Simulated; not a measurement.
Entries from a set of simulations; values are calculated unless marked as measured.

**Structural relaxation of glassy 72SiO2-16K2O-12SrO (mol %) (92 atoms)**

The cell holds 92 atoms: 23 Si, 10 K, 4 Sr and 55 O. Its edges and angles: a = 11.353 Å, b = 11.353 Å, c = 11.353 Å, α = 90.0°, β = 90.0°, γ = 90.0°. 92 atoms (23 Si, 10 K, 4 Sr, 55 O) placed at random at 2.62 g/cm^3, melted at 4000 K for 10 ps at fixed volume with the Morse and Coulomb pair potential with partial charges (Pedone, Malavasi, Menziani, Cormack and Segre, J. Phys. Chem. B 110, 11780 (2006)). Quenched from 1500 K to 300 K at 50 K/ps and fixed volume, held 10 ps at zero pressure, then minimised at fixed cell.; then relaxed.

* method: Kohn-Sham DFT, PBE, PAW (set soft_2), plane waves
* program: unnamed code
* settings of one run: cutoff 420 eV, 1×1×1 k-mesh, fixed occupations, threads 4, repeats 1×1×1
* cost: 3 runs, 4.4 min in all on 4 threads of Intel Xeon Platinum 8488C (Sapphire Rapids), shared host (the runs of this entry)
* notes: One k-point samples the zone, so gaps and level spacings can miss the band edges. The highest filled and lowest empty levels differ by 3.17 eV (at Γ alone); a semilocal functional tends to put such gaps too low. In a disordered cell it changes from sample to sample, and tail or defect levels can set it. Only the Γ point is sampled, in a cell whose shortest periodic width is 11 Å.
* energy change in the relaxation: -66.38 meV/atom
* r.m.s. displacement: 0.5877 Å
* largest displacement: 2.258 Å
* free energy per atom: -820.5837 eV/atom
* pressure: -0.3925 GPa
* r.m.s. force component: 0.01029 eV/Å
* spacing of highest filled and lowest empty level: 3.167 eV
* wall time of the 3 DFT runs: 4.4 min

Relaxation lowers the energy by 66.4 meV/atom and moves atoms by 0.59 Å r.m.s.; the r.m.s. force component goes from 0.92 to 0.010 eV/Å. From the first step to the last the energy fell by 6.107 eV, and the largest move was 2.26 Å (O40).

[Hosts, paths, dates, database ids (printed as entryN), source tags and the programs' standing remarks are cut or masked in the printed files.]
